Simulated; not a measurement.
# Magnetic state of HoNi2B2C from several starts, part 2 of 3

A self-consistent run ends on one state, which hangs on the start. Several orders of HoNi2B2C are therefore started and their energies compared.

Plane-wave spin-polarised DFT; first run at PBEsol with U = 6 eV on Ho f; each input names its own settings.

So far, largest site moment (μB): step 2 (run 1 (ferro +++)) 3.98.

In doubt: a part-filled 4f shell, where there is one, can sit in one of many states, so energies may not be the lowest and differences between runs may mislead.

### 4. Order 3, typed as antiferro q=(0,0,1/2) +−+−+−

Level of this step: PBEsol with U = 6 eV on Ho f; plane-wave spin-polarised DFT, collinear, default PAW files, self-consistent single point.

The density is converged from the given moments; the state reached depends on that start.

The shells start from the occupation matrices of the lowest run so far, in the hope that the orders share one orbital state.

The cell is doubled to 12 atoms to hold this order.

input.yaml reads:

```yaml
crystal:
  lattice:
    - [-1.764932, 1.764932, 5.191468]
    - [1.764932, -1.764932, 5.191468]
    - [3.529864, 3.529864, -10.382936]
  atoms:
    - { symbol: Ho, position: [0.0, 0.0, 0.0], spin: 4.0 }
    - { symbol: Ho, position: [0.0, 0.0, 0.5], spin: -4.0 }
    - { symbol: Ni, position: [0.75, 0.25, 0.25], spin: 1.0 }
    - { symbol: Ni, position: [0.75, 0.25, 0.75], spin: -1.0 }
    - { symbol: Ni, position: [0.25, 0.75, 0.25], spin: 1.0 }
    - { symbol: Ni, position: [0.25, 0.75, 0.75], spin: -1.0 }
    - { symbol: B, position: [0.356481, 0.356481, 0.0] }
    - { symbol: B, position: [0.356481, 0.356481, 0.5] }
    - { symbol: B, position: [0.643519, 0.643519, 0.0] }
    - { symbol: B, position: [0.643519, 0.643519, 0.5] }
    - { symbol: C, position: [0.5, 0.5, 0.0] }
    - { symbol: C, position: [0.5, 0.5, 0.5] }
magnetization:
  spin_polarized: true
kpoints:
  mp_grid: { grid: [18, 18, 9] }
hamiltonian:
  xc: pbesol
  hubbard:
    occupation_matrices:
      a0_more:
        matrix:
          - [0.9966, 0.0, 0.0, 0.0, -0.0003, 0.0, 0.0]
          - [0.0, 0.9966, -0.0002, 0.0, 0.0, -0.0004, 0.0001]
          - [0.0, -0.0002, 0.9966, 0.0, 0.0, -0.0001, 0.0004]
          - [0.0, 0.0, 0.0, 0.9964, 0.0, 0.0, 0.0]
          - [-0.0003, 0.0, 0.0, 0.0, 0.9969, 0.0, 0.0]
          - [0.0, -0.0004, -0.0001, 0.0, 0.0, 0.9966, -0.0002]
          - [0.0, 0.0001, 0.0004, 0.0, 0.0, -0.0002, 0.9966]
      a0_less:
        matrix:
          - [0.2167, 0.0, 0.0, 0.0, -0.4059, 0.0, 0.0]
          - [0.0, 0.5818, -0.3842, 0.0, 0.0, -0.2753, 0.1028]
          - [0.0, -0.3842, 0.5818, 0.0, 0.0, -0.1028, 0.2753]
          - [0.0, 0.0, 0.0, 0.0067, 0.0, 0.0, 0.0]
          - [-0.4059, 0.0, 0.0, 0.0, 0.7869, 0.0, 0.0]
          - [0.0, -0.2753, -0.1028, 0.0, 0.0, 0.4329, -0.3862]
          - [0.0, 0.1028, 0.2753, 0.0, 0.0, -0.3862, 0.4329]
    sites:
      - { site: 0, l: f, u_eff: 6.0, starting_ns: [{ spin: up, occupation_matrix: a0_more }, { spin: down, occupation_matrix: a0_less }] }
      - { site: 1, l: f, u_eff: 6.0, starting_ns: [{ spin: up, occupation_matrix: a0_less }, { spin: down, occupation_matrix: a0_more }] }
scf:
  occupations: { method: fermi_dirac, width: 0.1 }
  lower_state_search: "off"
checkpoint:
  write: ground.run
  compress: false
  write_wavefunctions: false
  write_every: 100000
```

Command:

```bash
> dft run input.yaml --threads 8 --pin off --max-ram 15360MiB --backend cpu --events-out ev --progress --plain --runs-dir out
```

Numbers of over 12 decimals in the logs are rounded to 6 here.

The log of the run:

```text
[...]
Crystal: 12 atoms, lattice volume = 129.371 Å³
Basis set: ecut = 420 eV, 2573 PW (Γ), FFT grids on a1+a2+a3, a2, −a1+a2
Bands: 88, of which v1, the nominal top of the filled ones, is band 67 counted from 1 (66 counted from 0)
Symmetry: 4 space group operations
[...]
k-points: 455 of 2916 (time reversal used)
[...]
--- Specified on-site occupations, and those of the state reported ---
  electrons in the specified blocks: 20.0320 specified, 20.0325 found
  site 1 (l=f) ↑: largest change of an orbital's occupation 0.0006; electrons 3.0397 specified, 3.0400 found; spectral distance 0.0003
  site 0 (l=f) ↓: largest change of an orbital's occupation 0.0006; electrons 3.0397 specified, 3.0400 found; spectral distance 0.0003
[...]
Occupation matrices written to <dir>
[key lines of the parts left out:]
SCF converged after 17 iterations
Magnetization: 0.0000 μB (67.0000 up, 67.0000 down)
Free energy (F): -46744.644236 eV
Fermi energy:    15.690644 eV
```

The job ended after 2.9 min (8 threads of Arm Neoverse V1, shared host; peak memory 6.8 GiB; 23 min of CPU time).

Site moment by atom:

```csv
atom,site moment (μB)
Ho1,3.97
Ho2,-3.97
Ni3,0.00
Ni4,0.00
Ni5,0.00
Ni6,0.00
B7,0.00
B8,0.00
B9,0.00
B10,0.00
C11,0.00
C12,0.00
```

The run ends antiferromagnetic, with moments up to 3.97 μB; some typed moments fell under 0.15 μB, 0.0837 meV an atom above the first run in free energy.

### 5. Start 4: antiferro q=(0,0,1/2) +−+−−+

The density is converged from the given moments; the state reached depends on that start.

The shells start from the occupation matrices of the lowest run so far, in the hope that the orders share one orbital state.

The cell is doubled to 12 atoms to hold this order.

input.yaml, as its differences from that of step 4:

```diff
@@ -10,4 +10,4 @@
     - { symbol: Ni, position: [0.75, 0.25, 0.75], spin: -1.0 }
-    - { symbol: Ni, position: [0.25, 0.75, 0.25], spin: 1.0 }
-    - { symbol: Ni, position: [0.25, 0.75, 0.75], spin: -1.0 }
+    - { symbol: Ni, position: [0.25, 0.75, 0.25], spin: -1.0 }
+    - { symbol: Ni, position: [0.25, 0.75, 0.75], spin: 1.0 }
     - { symbol: B, position: [0.356481, 0.356481, 0.0] }
```

The log of the run:

```text
[...]
Crystal: 12 atoms, lattice volume = 129.371 Å³
Basis set: ecut = 420 eV, 2573 PW (Γ), FFT grids on a1+a2+a3, a2, −a1+a2
Bands: 88, of which v1, the nominal top of the filled ones, is band 67 counted from 1 (66 counted from 0)
Symmetry: 4 space group operations
[...]
k-points: 820 of 2916
[...]
Starting moments: Σ|m| = 12 μB on 6 of 12 sites
[...]
Free energy (F): -46744.644236 eV
[...]
Internal energy: -46744.467947 eV  (E = F + TS)
E sigma→0 (E₀):  -46744.556091 eV
Entropy (-TS):   -0.176289 eV (-14.691 meV/atom)
Fermi energy:    15.690623 eV
[...]
--- Specified on-site occupations, and those of the state reported ---
  electrons in the specified blocks: 20.0320 specified, 20.0325 found
[...]
Occupation matrices written to <dir>
[key lines of the parts left out:]
SCF converged after 17 iterations
Magnetization: 0.0000 μB (67.0000 up, 67.0000 down)
```

It took 2.7 min on 8 threads; peak memory 12 GiB.

The run ends antiferromagnetic, with moments up to 3.97 μB; some typed moments fell under 0.15 μB, 0.0837 meV an atom above the first run in free energy.

### 6. Start 5: antiferro q=(1/2,1/2,1/2) +−+−+−

The shells start from the occupation matrices of the lowest run so far, in the hope that the orders share one orbital state.

This order needs a doubled cell of 12 atoms.

This run holds the same structure in another cell (a 5.760 → 11.521 Å, b 5.760 → 10.383 Å, c 11.521 → 3.530 Å, α 144.3 → 90.0°, β 144.3 → 72.2°, γ 51.4 → 25.7°).

input.yaml, the sections that differ from step 5:

```yaml
crystal:
  lattice:
    - [-3.529864, 3.529864, 10.382936]
    - [0.0, 0.0, 10.382936]
    - [0.0, 3.529864, 0.0]
  atoms:
    - { symbol: Ho, position: [0.0, 0.0, 0.0], spin: 4.0 }
    - { symbol: Ho, position: [0.5, 0.0, 0.0], spin: -4.0 }
    - { symbol: Ni, position: [0.0, 0.25, 0.5], spin: 1.0 }
    - { symbol: Ni, position: [0.5, 0.25, 0.5], spin: -1.0 }
    - { symbol: Ni, position: [0.5, 0.75, 0.5], spin: 1.0 }
    - { symbol: Ni, position: [0.0, 0.75, 0.5], spin: -1.0 }
    - { symbol: B, position: [0.0, 0.356481, 0.0] }
    - { symbol: B, position: [0.5, 0.356481, 0.0] }
    - { symbol: B, position: [0.0, 0.643519, 0.0] }
    - { symbol: B, position: [0.5, 0.643519, 0.0] }
    - { symbol: C, position: [0.0, 0.5, 0.0] }
    - { symbol: C, position: [0.5, 0.5, 0.0] }
kpoints:
  mp_grid: { grid: [9, 18, 18] }
# magnetization, hamiltonian, scf, checkpoint: as in step 5
```

The log of the run:

```text
[...]
Crystal: 12 atoms, lattice volume = 129.371 Å³
Basis set: ecut = 420 eV, 2535 PW (Γ), FFT grids on a1−a2−a3, a2, a3
Bands: 88, of which v1, the nominal top of the filled ones, is band 67 counted from 1 (66 counted from 0)
Symmetry: 4 space group operations
k-points: 455 of 2916 (time reversal used)
[...]
Free energy (F): -46744.646629 eV
[...]
Internal energy: -46744.470580 eV  (E = F + TS)
E sigma→0 (E₀):  -46744.558605 eV
Entropy (-TS):   -0.176049 eV (-14.671 meV/atom)
Fermi energy:    15.689924 eV
[...]
--- Specified on-site occupations, and those of the state reported ---
  electrons in the specified blocks: 20.0320 specified, 20.0332 found
[...]
Occupation matrices written to <dir>
[key lines of the parts left out:]
SCF converged after 17 iterations
Magnetization: 0.0000 μB (67.0000 up, 67.0000 down)
```

The job ended after 3 min (8 threads; peak memory 6.8 GiB).

The run ends antiferromagnetic, with moments up to 3.98 μB; some typed moments fell under 0.15 μB, 0.116 meV an atom below the first run in free energy.

### 7. Start 6: antiferro q=(0,1/2,0) +−+−+−

The shells start from the occupation matrices of the lowest run so far, in the hope that the orders share one orbital state.

This order needs a doubled cell of 12 atoms.

This run holds the same structure in another cell (a 11.521 → 5.760 Å, b 10.383 → 11.521 Å, c 3.530 → 5.760 Å, α 90.0 → 144.3°, β 72.2 → 144.3°, γ 25.7 → 51.4°).

input.yaml reads:

```yaml
crystal:
  lattice:
    - [-1.764932, 1.764932, 5.191468]
    - [3.529864, -3.529864, 10.382936]
    - [1.764932, 1.764932, -5.191468]
  atoms:
    - { symbol: Ho, position: [0.0, 0.0, 0.0], spin: 4.0 }
    - { symbol: Ho, position: [0.0, 0.5, 0.0], spin: -4.0 }
    - { symbol: Ni, position: [0.75, 0.125, 0.5], spin: 1.0 }
    - { symbol: Ni, position: [0.75, 0.625, 0.5], spin: -1.0 }
    - { symbol: Ni, position: [0.25, 0.375, 0.5], spin: 1.0 }
    - { symbol: Ni, position: [0.25, 0.875, 0.5], spin: -1.0 }
    - { symbol: B, position: [0.356481, 0.1782405, 0.0] }
    - { symbol: B, position: [0.356481, 0.6782405, 0.0] }
    - { symbol: B, position: [0.643519, 0.3217595, 0.0] }
    - { symbol: B, position: [0.643519, 0.8217595, 0.0] }
    - { symbol: C, position: [0.5, 0.25, 0.0] }
    - { symbol: C, position: [0.5, 0.75, 0.0] }
magnetization:
  spin_polarized: true
kpoints:
  mp_grid: { grid: [18, 9, 18] }
hamiltonian:
  xc: pbesol
  hubbard:
    occupation_matrices:
      a0_more:
        matrix:
          - [0.9966, 0.0, 0.0, 0.0, -0.0003, 0.0, 0.0]
          - [0.0, 0.9966, -0.0002, 0.0, 0.0, -0.0004, 0.0001]
          - [0.0, -0.0002, 0.9966, 0.0, 0.0, -0.0001, 0.0004]
          - [0.0, 0.0, 0.0, 0.9964, 0.0, 0.0, 0.0]
          - [-0.0003, 0.0, 0.0, 0.0, 0.9969, 0.0, 0.0]
          - [0.0, -0.0004, -0.0001, 0.0, 0.0, 0.9966, -0.0002]
          - [0.0, 0.0001, 0.0004, 0.0, 0.0, -0.0002, 0.9966]
      a0_less:
        matrix:
          - [0.2166, 0.0, 0.0, 0.0, -0.4058, 0.0, 0.0]
          - [0.0, 0.582, -0.3839, 0.0, 0.0, -0.2753, 0.1028]
          - [0.0, -0.3839, 0.582, 0.0, 0.0, -0.1028, 0.2753]
          - [0.0, 0.0, 0.0, 0.0068, 0.0, 0.0, 0.0]
          - [-0.4058, 0.0, 0.0, 0.0, 0.787, 0.0, 0.0]
          - [0.0, -0.2753, -0.1028, 0.0, 0.0, 0.433, -0.3861]
          - [0.0, 0.1028, 0.2753, 0.0, 0.0, -0.3861, 0.433]
    sites:
      - { site: 0, l: f, u_eff: 6.0, starting_ns: [{ spin: up, occupation_matrix: a0_more }, { spin: down, occupation_matrix: a0_less }] }
      - { site: 1, l: f, u_eff: 6.0, starting_ns: [{ spin: up, occupation_matrix: a0_less }, { spin: down, occupation_matrix: a0_more }] }
scf:
  occupations: { method: fermi_dirac, width: 0.1 }
  lower_state_search: "off"
checkpoint:
  write: ground.run
  compress: false
  write_wavefunctions: false
  write_every: 100000
```

The log of the run:

```text
Warning: crystal.symmetry: narrowed to the stabiliser of the occupation matrices — unitary ops 2 → 1, anti-unitary 2 → 1; lowered by the specified shells (site 0, l: f), (site 1, l: f); largest admitted image defect 4.4e-16, smallest excluded 8.1e-1 — at a splitting's scale: the group the occupation matrices' own texture admits
[...]
with nothing else changed it takes a maximum of at least 15.86 GiB, with nothing to spare, and 17.45 GiB leaves up to a tenth: --max-ram 17.45GiB where that set the maximum, else more of the term that did, and with no share typed, where 17.45 GiB is over 0.88 of the host's memory or its container's limit, a share of 0.88 or more that holds the maximum too (--max-ram-frac F), where one does; The budget is ten eleventh [...]
```

Elapsed: 10 s, on 8 threads; peak memory 5.9 GiB.

The program refused the input before any cycle.

The program's message: “Error: memory limit exceeded: the `cold-start seed` phase needs 15.86 GiB against the run's memory maximum of 15.00 GiB; largest carriers: wavefunctions 9.68 GiB, hubbard atomic tables 5.39 GiB, unmod …”

The program's reason: memory limit exceeded: the `cold-start seed` phase needs 15.86 GiB against the run's memory maximum of 15.00 GiB.

### 8. Order 7, typed as ferro +++

An open shell under U can end in several orbital states, so this order is run again from the occupation matrices of the lowest run so far.

input.yaml reads:

```yaml
crystal:
  lattice:
    - [-1.764932, 1.764932, 5.191468]
    - [1.764932, -1.764932, 5.191468]
    - [1.764932, 1.764932, -5.191468]
  atoms:
    - { symbol: Ho, position: [0.0, 0.0, 0.0], spin: 4.0 }
    - { symbol: Ni, position: [0.75, 0.25, 0.5], spin: 1.0 }
    - { symbol: Ni, position: [0.25, 0.75, 0.5], spin: 1.0 }
    - { symbol: B, position: [0.356481, 0.356481, 0.0] }
    - { symbol: B, position: [0.643519, 0.643519, 0.0] }
    - { symbol: C, position: [0.5, 0.5, 0.0] }
magnetization:
  spin_polarized: true
kpoints:
  mp_grid: { grid: [18, 18, 18] }
hamiltonian:
  xc: pbesol
  hubbard:
    occupation_matrices:
      a0_more:
        matrix:
          - [0.9966, 0.0, 0.0, 0.0, -0.0003, 0.0, 0.0]
          - [0.0, 0.9966, -0.0002, 0.0, 0.0, -0.0004, 0.0001]
          - [0.0, -0.0002, 0.9966, 0.0, 0.0, -0.0001, 0.0004]
          - [0.0, 0.0, 0.0, 0.9964, 0.0, 0.0, 0.0]
          - [-0.0003, 0.0, 0.0, 0.0, 0.9969, 0.0, 0.0]
          - [0.0, -0.0004, -0.0001, 0.0, 0.0, 0.9966, -0.0002]
          - [0.0, 0.0001, 0.0004, 0.0, 0.0, -0.0002, 0.9966]
      a0_less:
        matrix:
          - [0.2166, 0.0, 0.0, 0.0, -0.4058, 0.0, 0.0]
          - [0.0, 0.582, -0.3839, 0.0, 0.0, -0.2753, 0.1028]
          - [0.0, -0.3839, 0.582, 0.0, 0.0, -0.1028, 0.2753]
          - [0.0, 0.0, 0.0, 0.0068, 0.0, 0.0, 0.0]
          - [-0.4058, 0.0, 0.0, 0.0, 0.787, 0.0, 0.0]
          - [0.0, -0.2753, -0.1028, 0.0, 0.0, 0.433, -0.3861]
          - [0.0, 0.1028, 0.2753, 0.0, 0.0, -0.3861, 0.433]
    sites:
      - { site: 0, l: f, u_eff: 6.0, starting_ns: [{ spin: up, occupation_matrix: a0_more }, { spin: down, occupation_matrix: a0_less }] }
scf:
  occupations: { method: fermi_dirac, width: 0.1 }
  lower_state_search: "off"
checkpoint:
  write: ground.run
  compress: false
  write_wavefunctions: false
  write_every: 100000
```

The log of the run:

```text
[...]
Crystal: 6 atoms, lattice volume = 64.685 Å³
Basis set: ecut = 420 eV, 1289 PW (Γ), FFT grids on a1+a3, a2+a3, a3
Bands: 44, of which v1, the nominal top of the filled ones, is band 34 counted from 1 (33 counted from 0)
Symmetry: 8 space group operations
k-points: 865 of 5832
[...]
Starting moments: Σ|m| = 6 μB on 3 of 6 sites
[...]
Free energy (F): -23372.322620 eV
[...]
Internal energy: -23372.234518 eV  (E = F + TS)
E sigma→0 (E₀):  -23372.278569 eV
Entropy (-TS):   -0.088102 eV (-14.684 meV/atom)
Fermi energy:    15.691648 eV
[...]
--- Specified on-site occupations, and those of the state reported ---
  electrons in the specified blocks: 10.0167 specified, 10.0160 found
[...]
Occupation matrices written to <dir>
[key lines of the parts left out:]
SCF converged after 17 iterations
Magnetization: 4.0488 μB (35.5244 up, 31.4756 down)
```

It took 64 s on 8 threads; peak memory 3.8 GiB; 8.2 min of CPU time.

The run ends ferromagnetic, with moments up to 3.98 μB; some typed moments fell under 0.15 μB.

It ends on the same state as the earlier run of this order.

(Part 2 of 3 ends here.)

[Logs and program files are shortened in this print: banners, set-up blocks, solver, clock and traceback lines can be left out without a mark of their own.]

[Logs are printed without paths, hosts, clocks, repeated set-up lines and the standing remarks that a program may print on its own settings, such as how far it seeks lower states.]

[Hosts, paths, dates, database ids (printed as entryN), source tags and the programs' standing remarks are cut or masked in the printed files.]

[Where a cell is said to come from a database of computed structures, the database is the Materials Project.]
